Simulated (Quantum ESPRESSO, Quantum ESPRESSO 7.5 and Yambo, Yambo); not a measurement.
**Beyond one shot: WO3 (Pm-3m)**

Aim: iterate the self-energy on WO3 (Pm-3m) and follow the gap from cycle to cycle.

Calculated with Quantum ESPRESSO 7.5 and Yambo 5.3.0; PBEsol and many-body steps on it, plane waves.

## Step 1: Starting point

The structure is cubic, space group Pm-3m (No. 221). The conventional cell has a = 3.806 Å, b = 3.806 Å, c = 3.806 Å, α = 90.00°, β = 90.00°, γ = 90.00°. Nearest to W lie 6 O at 1.90 Å. O has 2 W at 1.90 Å nearest. Farther neighbours and most contacts between anions are not listed.

The cell and positions are those that the Materials Project relaxed with its own functionals (PBE, PBE+U or r2SCAN), kept fixed. Spin-orbit coupling is left out unless a step names it.

## Step 2: Empty states on the mesh, 4×4×4 mesh, 97 bands

This step: Quantum ESPRESSO 7.5; DFT, PBEsol, plane waves, norm-conserving pseudopotentials.

The sums over transitions need many empty states on a uniform mesh; this step solves for them.

Contents of pw.in:

```
&control
  calculation = 'nscf'
  prefix = 'x'
  outdir = 'o'
  pseudo_dir = 'pseudo'
/
&system
  ibrav = 0
  nat = 4
  ntyp = 2
  ecutwfc = 72.0
  nbnd = 97
  force_symmorphic = .true.
/
&electrons
  conv_thr = 1e-9
  electron_maxstep = 80
  diago_full_acc = .true.
  diago_thr_init = 5e-6
/
ATOMIC_SPECIES
  W 183.84 W.upf
  O 15.999 O.upf
CELL_PARAMETERS angstrom
  3.8062047500 0.0000000000 0.0000000000
  0.0000000000 3.8062047500 0.0000000000
  0.0000000000 0.0000000000 3.8062047500
ATOMIC_POSITIONS crystal
  W 0.0000000000 0.0000000000 0.0000000000
  O 0.0000000000 0.0000000000 0.5000000000
  O 0.0000000000 0.5000000000 0.0000000000
  O 0.5000000000 0.0000000000 0.0000000000
K_POINTS automatic
  4 4 4 0 0 0
```

Launch:

```
$ OMP_NUM_THREADS=1 mpirun -n 4 pw.x -nk 4 -in pw.in > pw.out
```

Log:

```text
Program PWSCF v.7.5 starts

     This program is part of the open-source Quantum ESPRESSO suite
     for quantum simulation of materials; please cite
         "P. Giannozzi et al., J. Phys.:Condens. Matter 21 395502 (2009);
         "P. Giannozzi et al., J. Phys.:Condens. Matter 29 465901 (2017);
         "P. Giannozzi et al., J. Chem. Phys. 152 154105 (2020);
     in publications or presentations arising from this work. More details at

     Atomic positions and unit cell read from directory:
     o/x.save/

     Message from routine setup:
[...]
73.8958

          k = 0.0000 0.0000-0.5000 (  3868 PWs)   bands (ev):

[...]
65.3754  65.3754  66.3446  67.8322  67.9858  69.3213  69.3784  69.3784
    70.4603  70.4603  72.5581  72.5581  73.2721  73.7940  74.6671  74.8628
    74.8630

          k = 0.0000 0.2500 0.2500 (  3824 PWs)   bands (ev):

     [... further k-points ...]

     highest occupied, lowest unoccupied level (ev):     5.9305    6.5158

     XML data file, pseudopotentials, collected wavefunctions

=------------------------------------------------------------------------------=
   JOB DONE.
=------------------------------------------------------------------------------=
```

Wall time 11 s (4 MPI ranks of Arm Neoverse V1, shared host); peak memory 0.33 GiB; 44 s of CPU time.

Numbers from this step:

```yaml
gap: 0.5853 eV
k_of_the_valence_top: -0.5, -0.5, -0.5
k_of_the_conduction_bottom: 0, 0, 0
least_direct_gap: 1.637 eV
k_points_computed: 10
lowest_point_of_the_top_converged_band_above_the_valence_top: 67.9653 eV
```

On this mesh the gap is 0.585 eV.

The density comes from a self-consistent run that is not shown.

## Step 3: Conversion and set-up

This step: Yambo 5.3.0; conversion and set-up on PBEsol, plane waves, norm-conserving pseudopotentials.

The states are converted to the many-body program's format and the q mesh is built.

Launch:

```
$ (cd o/x.save; p2y > p2y.log; mv SAVE ../..); yambo > setup.log
```

Log:

```text
 Yambo, version 5.3.0

 [02] CORE Variables Setup
 =========================

  [02.01] Unit cells
  ==================

  Cell kind             :  CUB
  Atoms in the cell     :  W  O
  number of W  atoms    :  1
  number of O  atoms    :  3

  List of atomic masses
  Mass of W     :  183.8400
  Mass of O     :  15.99900

  List of atomic coordinates    : [cc]
  W1       :  0.000000  0.000000  0.000000  order 1
  O1       :  0.000000  0.000000  3.596342  order 2
  O2       :  0.000000  3.596342  0.000000  order 3
  O3       :  3.596342  0.000000  0.000000  order 4

[...]
IBZ Q-points                                      :  10
 BZ  Q-points                                      :   64

 K/Q-points units:
 rlu = crystal or reduced units; cc = cartesian coordinates; iku = interal k-units

 Q [ 1]         [rlu]:  0.000000  0.000000  0.000000
 Q [ 2]         [rlu]:  0.000000  0.000000  0.250000
 Q [ 3]         [rlu]:  0.000000  0.000000 -0.500000
[...]
Q [ 8]         [rlu]:  0.250000  0.250000 -0.500000
 Q [ 9]         [rlu]:  0.250000 -0.500000 -0.500000
 Q [10]         [rlu]: -0.500000 -0.500000 -0.500000

  [03.01] X indexes
  =================

   [03.01.01] Sigma indexes
   ========================

 [06] Game Over & Game summary
```

## Step 4: G0W0

G0W0 replaces the xc potential by the self-energy, built once from these orbitals. Only a window of levels is corrected, while the sums run over the empty bands that the input names.

This step: G0W0 on PBEsol, plane waves, norm-conserving pseudopotentials.

Contents of gw1.in:

```
HF_and_locXC
gw0
dyson
ppa
em1d
rim_cut
RandQpts= 1000000
RandGvec= 1 RL
EXXRLvcs= 72 Ry
VXCRLvcs= 288 Ry
Chimod= "HARTREE"
% BndsRnXp
 1 | 97 |
%
NGsBlkXp= 9 Ry
% LongDrXp
 1 | 1 | 1 |
%
% GbndRnge
 1 | 97 |
%
DysSolver= "n"
ExtendOut
PPAPntXp= 27.21138 eV
% QPkrange
 1 | 10 | 8 | 22 |
%
```

Launch:

```
$ OMP_NUM_THREADS=1 mpirun -n 4 yambo -F gw1.in -J gw1 -C gw1 > gw1.log
```

Log:

```text
 Yambo, version 5.3.0

 [02] CORE Variables Setup
 =========================

  [... cell, symmetries and grids as in the set-up ...]

  [02.05] Energies & Occupations
  ==============================

  [X] === General ===
  [X] Electronic Temperature                        :  0.000000  0.000000 [eV K]
  [X] Bosonic    Temperature                        :  0.000000  0.000000 [eV K]
  [X] Finite Temperature mode                       : no
  [X] El. density                                   :  0.58033E+24 [cm-3]
  [X] Fermi Level                                   :  5.930474 [eV]

  [X] === Gaps and Widths ===
  [X] Conduction Band Min                           :  0.585310 [eV]
  [X] Valence Band Max                              :  0.000000 [eV]
  [X] Filled Bands                                  :  16
  [X] Empty Bands                                   :   17   97
  [X] Direct Gap                                    :  1.637047 [eV]
  [X] Direct Gap localized at k                     :  1
  [X] Indirect Gap                                  :  0.585310 [eV]
  [X] Indirect Gap between kpts                     :  10   1
  [X] Last valence band width                       :  1.084427 [eV]
  [X] 1st conduction band width                     :  4.925426 [eV]

 [03] Transferred momenta grid and indexing
 ==========================================

 IBZ Q-points                                      :  10
 BZ  Q-points                                      :   64

 K/Q-points units:
 rlu = crystal or reduced units; cc = cartesian coordinates; iku = interal k-units

 Q [ 1]         [rlu]:  0.000000  0.000000  0.000000
 Q [ 2]         [rlu]:  0.000000  0.000000  0.250000
 Q [ 3]         [rlu]:  0.000000  0.000000 -0.500000
 Q [ 4]         [rlu]:  0.000000  0.250000  0.250000
 Q [ 5]         [rlu]:  0.000000  0.250000 -0.500000
 Q [ 6]         [rlu]:  0.000000 -0.500000 -0.500000
 Q [ 7]         [rlu]:  0.250000  0.250000  0.250000
 Q [ 8]         [rlu]:  0.250000  0.250000 -0.500000
 Q [ 9]         [rlu]:  0.250000 -0.500000 -0.500000
 Q [10]         [rlu]: -0.500000 -0.500000 -0.500000

 [04] Coloumb potential Random Integration (RIM)
 ===============================================

  [04.01] RIM initialization
  ==========================

  * Diagonal components only detected *

  8 x (sBL volume)        :  0.083325 [a.u.]
  sBZ random points       :  1000000
  Points outside the sBZ  :   7992674
  RL volume               :  0.666602 [a.u.]
  Integrated volume       :  0.667213 [a.u.]

  [04.02] RIM integrals
  =====================

  Gamma point sphere radius             :  0.079228 [a.u.]
  Points outside the sphere             :   799758
  [Int_sBZ(q=0) 1/q^2]*(Vol_sBZ)^(-1/3) =:  7.677921
                                 should be <:  7.795600

  Summary of Coulomb integrals for non-metallic bands |Q|[au] RIM/Bare

  Q [1] 0.100000E-4 0.984904 * Q [2] 0.218388 1.050352
  Q [4] 0.308847 1.048056 * Q [7] 0.378259 1.034451
  Q [3] 0.436776 1.019613 * Q [5] 0.488331 1.017752
  Q [8] 0.534939 1.015471 * Q [6] 0.617695 1.012155
  Q [9] 0.655164 1.010963 * Q [10] 0.756518 1.008585

 [05] Dipoles
 ============

  [05.01] Setup: observables and procedures
  =========================================

  [WARNING] [x,Vnl] slows the Dipoles computation. To neglect it rename the ns.kb_pp file

 [06] Dynamic Dielectric Matrix (PPA)
 ====================================

 [WR./gw1//ndb.pp]---------------------------------------------------------------
  Brillouin Zone Q/K grids (IBZ/BZ)                :   10   64   10   64
  RL vectors                                       :   4945 [WF]
  Coulomb cutoff potential                         : none
  Electronic Temperature                           :  0.000000 [K]
  Bosonic    Temperature                           :  0.000000 [K]
  PPA    diel. fun.  energies                      : Perdew, Burke & Ernzerhof SOL(X)+Perdew, Burke & Ernzerhof SOL(C)
[...]
X Time ordering                                  : R
  X Hxc Kernel                                     : HARTREE
  X Drude frequency                                :  0.000000  0.000000
  X poles                                          :  100.0000 [o/o]
  RL vectors in the sum                            :   4945
  [r,Vnl] included                                 : yes
  Field direction                                  :  0.577350E-5  0.577350E-5  0.577350E-5
  BZ energy Double Grid                            : no
  BZ energy DbGd points                            : 0
  BZ Q point size factor                           : -1.000000
  X Optical Averaged directions                    : none

 [07] Local Exchange-Correlation + Non-Local Fock
 ================================================

 [VXC] Plane waves :  30839
 [EXS] Plane waves :   3911

 QP @ state[ 1 ] K range:   1  10
 QP @ state[ 1 ] b range:   8  22

 [xc] Functional : Perdew, Burke & Ernzerhof SOL(X)+Perdew, Burke & Ernzerhof SOL(C)
 [xc] LIBXC used to calculate xc functional
  PP Number of Atomic Species                      :  2
  NLCC RL compoments                               :  30839
  PP Number of Atomic Species                      :  2
  NLCC RL compoments                               :  30839

 [xc] E_xc :  -17.86001 [Ha]
      E_xc :  -35.72002 [Ry]

  Local XC kind (lXC) : Perdew, Burke & Ernzerhof SOL(X)+Perdew, Burke & Ernzerhof SOL(C)
  Non-Local XC kind (nlXC) : Hartree-Fock

  Corrections @ K [1] :  [eV]
 <8|nlXC|8> = -24.39766 -0.12975E-16 <8|lXC|8> = -18.74042  0.37763E-15
 <9|nlXC|9> = -24.39765  0.23209E-17 <9|lXC|9> = -18.74042  0.94408E-16
 <10|nlXC|10> = -24.39765  0.87154E-17 <10|lXC|10> = -18.74042 -0.14161E-15
 <11|nlXC|11> = -24.24585 -0.19334E-16 <11|lXC|11> = -19.28857 -0.47204E-16
 <12|nlXC|12> = -24.24599 -0.86301E-17 <12|lXC|12> = -19.28857  0.000000
 <13|nlXC|13> = -24.24590 -0.37855E-18 <13|lXC|13> = -19.28857  0.37763E-15
[...]
Corrections @ K [2] :  [eV]
[...]
Corrections @ K [3] :  [eV]
[...]
Corrections @ K [4] :  [eV]
[...]
Corrections @ K [5] :  [eV]
[...]
[... 4 further k-points ...]
  Corrections @ K [10] :  [eV]
[...]
<20|nlXC|20> = -1.847690 -0.86676E-18 <20|lXC|20> = -5.557909  0.88508E-17
 <21|nlXC|21> = -13.92494 -0.16738E-17 <21|lXC|21> = -22.16754  0.16521E-15
 <22|nlXC|22> = -13.92494 -0.66255E-18 <22|lXC|22> = -22.16755 -0.59005E-16

  [07.01] Hartree-Fock occupations report
  =======================================

  [Hartree-Fock] === General ===
  [Hartree-Fock] Electronic Temperature             :  0.000000  0.000000 [eV K]
  [Hartree-Fock] Bosonic    Temperature             :  0.000000  0.000000 [eV K]
  [Hartree-Fock] Finite Temperature mode            : no
  [Hartree-Fock] El. density                        :  0.58033E+24 [cm-3]
  [Hartree-Fock] Fermi Level                        :  5.930474 [eV]

  [Hartree-Fock] === Gaps and Widths ===
  [Hartree-Fock] Conduction Band Min                :  5.544178 [eV]
  [Hartree-Fock] Valence Band Max                   : -4.924283 [eV]
  [Hartree-Fock] Filled Bands                       :  16
  [Hartree-Fock] Empty Bands                        :   17   97
  [Hartree-Fock] Direct Gap                         :  11.42103 [eV]
  [Hartree-Fock] Direct Gap localized at k          :  1
  [Hartree-Fock] Indirect Gap                       :  10.46846 [eV]
  [Hartree-Fock] Indirect Gap between kpts          :  10   1
  [Hartree-Fock] Last valence band width            :  1.025404 [eV]
  [Hartree-Fock] 1st conduction band width          :  6.831019 [eV]

 [08] Dyson equation: Newton solver
 ==================================

  [08.01] G0W0 (W PPA)
  ====================

  [  GW  ] Bands range     :    1   97
  [GW/PPA] G damping       :  0.100000 [eV]

  QP @ state[ 1 ] K range:   1  10
  QP @ state[ 1 ] b range:   8  22

   Sc/G bands                                       :    1   97
   Sc/G damping                                     :  0.100000 ev
   Sc bands terminator                              : no
   Sx RL components                                 :   3911

   QP @ state[ 1 ] K range                          :   1  10
   QP @ state[ 1 ] b range                          :   8  22
   GF energies kind                                 : Perdew, Burke & Ernzerhof SOL(X)+Perdew, Burke & Ernzerhof SOL(C)
   GF WF`s kind                                     : Perdew, Burke & Ernzerhof SOL(X)+Perdew, Burke & Ernzerhof SOL(C)
   Xs energies kind                                 : Perdew, Burke & Ernzerhof SOL(X)+Perdew, Burke & Ernzerhof SOL(C)
   Xs WF`s kind                                     : Perdew, Burke & Ernzerhof SOL(X)+Perdew, Burke & Ernzerhof SOL(C)

 [11] Game Over & Game summary
```

This step gave:

| Item | Value |
| --- | --- |
| G0W0 gap on the mesh | 1.415 eV |
| starting gap on the mesh | 0.5853 eV |
| k of the valence top | -0.5, -0.5, -0.5 |
| k of the conduction bottom | 0, 0, 0 |
| least direct G0W0 gap on the computed points | 2.568 eV |
| Z at the valence top | 0.7485 |
| Z at the conduction bottom | 0.8060 |

The gap on the mesh goes from 0.59 eV to 1.42 eV, a correction of +0.83 eV.

## Step 5: evGW0, cycle 1

This step: evGW0 on PBEsol, plane waves, norm-conserving pseudopotentials.

gw2.in, as its differences from gw1.in of step 4:

```diff
@@ -27 +27,2 @@
 %
+GfnQPdb= "E < ./gw1/ndb.QP"
```

Launch:

```
$ OMP_NUM_THREADS=1 mpirun -n 4 yambo -F gw2.in -J gw2,gw1_W -C gw2 > gw2.log
```

Log:

```text
 Yambo, version 5.3.0

 [02] CORE Variables Setup
 =========================

  [... cell, symmetries and grids as in the set-up ...]

  [02.05] Energies & Occupations
  ==============================

  [X] === General ===
  [X] Electronic Temperature                        :  0.000000  0.000000 [eV K]
  [X] Bosonic    Temperature                        :  0.000000  0.000000 [eV K]
  [X] Finite Temperature mode                       : no
  [X] El. density                                   :  0.58033E+24 [cm-3]
  [X] Fermi Level                                   :  5.930474 [eV]

  [X] === Gaps and Widths ===
  [X] Conduction Band Min                           :  0.585310 [eV]
  [X] Valence Band Max                              :  0.000000 [eV]
  [X] Filled Bands                                  :  16
  [X] Empty Bands                                   :   17   97
  [X] Direct Gap                                    :  1.637047 [eV]
  [X] Direct Gap localized at k                     :  1
  [X] Indirect Gap                                  :  0.585310 [eV]
  [X] Indirect Gap between kpts                     :  10   1
  [X] Last valence band width                       :  1.084427 [eV]
  [X] 1st conduction band width                     :  4.925426 [eV]

 [03] Transferred momenta grid and indexing
 ==========================================

 IBZ Q-points                                      :  10
 BZ  Q-points                                      :   64

 K/Q-points units:
 rlu = crystal or reduced units; cc = cartesian coordinates; iku = interal k-units

 Q [ 1]         [rlu]:  0.000000  0.000000  0.000000
 Q [ 2]         [rlu]:  0.000000  0.000000  0.250000
 Q [ 3]         [rlu]:  0.000000  0.000000 -0.500000
[...]
[G+QP] Direct Gap localized at k                  :  1
  [G+QP] Indirect Gap                               :  1.415400 [eV]
  [G+QP] Indirect Gap between kpts                  :  10   1
  [G+QP] Last valence band width                    :  1.186628 [eV]
  [G+QP] 1st conduction band width                  :  5.281279 [eV]

  [coarse-grid] Minimum Bare Gap        [ev]:  0.585310
  [coarse-grid] Minimum Gap Correction  [ev]:  0.830090

  Eqp @ K [ 1]
  -77.71137 -40.55327 -40.55327 -40.55327 -19.11124 -18.26612 -18.26612  -3.50349
  -3.503127 -3.503446 -1.286671 -1.286760 -1.286747 -1.153624 -1.153506 -1.153330
    1.41535   1.41511   1.41514   6.90350   6.90378   6.60084  15.07337  15.09629
[...]
Eqp @ K [ 2]
[...]
Eqp @ K [ 3]
[...]
Eqp @ K [ 8]
[...]
Eqp @ K [ 9]
[...]
6.69663   6.69634   6.69686   8.74930  14.33104  14.33449  14.55087  14.55087
   14.55087  15.82359  15.82359  15.82359  18.03613  21.53102  21.53102  21.53102

 [07] Dipoles
 ============

  [07.01] Setup: observables and procedures
  =========================================

 [08] Dynamic Dielectric Matrix (PPA)
 ====================================

   Sc/G bands                                       :    1   97
   Sc/G damping                                     :  0.100000 ev
   Sc bands terminator                              : no
   Sx RL components                                 :   3911

   QP @ state[ 1 ] K range                          :   1  10
   QP @ state[ 1 ] b range                          :   8  22
   GF energies kind                                 : Perdew, Burke & Ernzerhof SOL(X)+Perdew, Burke & Ernzerhof SOL(C)+ E < ./gw1/ndb.QP + @E Fit
   GF WF`s kind                                     : Perdew, Burke & Ernzerhof SOL(X)+Perdew, Burke & Ernzerhof SOL(C)
   Xs energies kind                                 : Perdew, Burke & Ernzerhof SOL(X)+Perdew, Burke & Ernzerhof SOL(C)
   Xs WF`s kind                                     : Perdew, Burke & Ernzerhof SOL(X)+Perdew, Burke & Ernzerhof SOL(C)

 [13] Game Over & Game summary
```

This step gave:

```
quasiparticle gap on the mesh                         : 1.538 eV
gap of the density functional on the mesh             : 0.5853 eV
k of the valence top                                  : -0.5, -0.5, -0.5
k of the conduction bottom                            : 0, 0, 0
least direct quasiparticle gap on the computed points : 2.705 eV
Z at the valence top                                  : 0.7514
Z at the conduction bottom                            : 0.8147
```

Against G0W0 in Yambo (4×4×4 mesh, 97 bands, screening to 122.5 eV, Godby-Needs plasmon pole), the gap moves by +0.122 eV.

The program's own table gives 1.691 eV, which is too large where the input levels are shifted: this version takes Σc at the unshifted level E₀, yet steps from the shifted one. The value above is the Newton step from E₀, E₀ + Z(Σc + Σx − Vxc), rebuilt from the printed columns.

## Step 6: evGW0, cycle 2

The corrected levels of the last cycle go back in.

gw3.in, as its differences from gw2.in of step 5:

```diff
@@ -27,2 +27,2 @@
 %
-GfnQPdb= "E < ./gw1/ndb.QP"
+GfnQPdb= "E < ./gw2_fix/ndb.QP"
```

Launch:

```
$ OMP_NUM_THREADS=1 mpirun -n 4 yambo -F gw3.in -J gw3,gw1_W -C gw3 > gw3.log
```

Log:

```text
 Yambo, version 5.3.0

 [02] CORE Variables Setup
 =========================

  [... cell, symmetries and grids as in the set-up ...]

  [02.05] Energies & Occupations
  ==============================

  [X] === General ===
  [X] Electronic Temperature                        :  0.000000  0.000000 [eV K]
  [X] Bosonic    Temperature                        :  0.000000  0.000000 [eV K]
  [X] Finite Temperature mode                       : no
  [X] El. density                                   :  0.58033E+24 [cm-3]
[...]
QP @ state[ 1 ] K range                          :   1  10
   QP @ state[ 1 ] b range                          :   8  22
   GF energies kind                                 : Perdew, Burke & Ernzerhof SOL(X)+Perdew, Burke & Ernzerhof SOL(C)+ E < ./gw1/ndb.QP + @E Fit+ E < ./
   GF WF`s kind                                     : Perdew, Burke & Ernzerhof SOL(X)+Perdew, Burke & Ernzerhof SOL(C)
   Xs energies kind                                 : Perdew, Burke & Ernzerhof SOL(X)+Perdew, Burke & Ernzerhof SOL(C)
   Xs WF`s kind                                     : Perdew, Burke & Ernzerhof SOL(X)+Perdew, Burke & Ernzerhof SOL(C)

 [13] Game Over & Game summary
```

Numbers from this step:

```
quasiparticle gap on the mesh                         : 1.554 eV
gap of the density functional on the mesh             : 0.5853 eV
k of the valence top                                  : -0.5, -0.5, -0.5
k of the conduction bottom                            : 0, 0, 0
least direct quasiparticle gap on the computed points : 2.724 eV
```

Against the cycle before, the gap moves by +0.017 eV.

The program's own table gives 1.729 eV, which is too large where the input levels are shifted: this version takes Σc at the unshifted level E₀, yet steps from the shifted one. The value above is the Newton step from E₀, E₀ + Z(Σc + Σx − Vxc), rebuilt from the printed columns.

(Continued in part 2 of 2.)

[Paths, hosts, dates, memory and timing lines, banners, echoed tables and standing remarks are left out of the program output.]

[Logs are printed without paths, hosts, clocks, repeated set-up lines and the standing remarks that a program may print on its own settings, such as how far it seeks lower states.]

[Runs of the session that timed out or met a known fault of the program may be left out.]

[Hosts, paths, dates, database ids (printed as entryN), source tags and the programs' standing remarks are cut or masked in the printed files.]
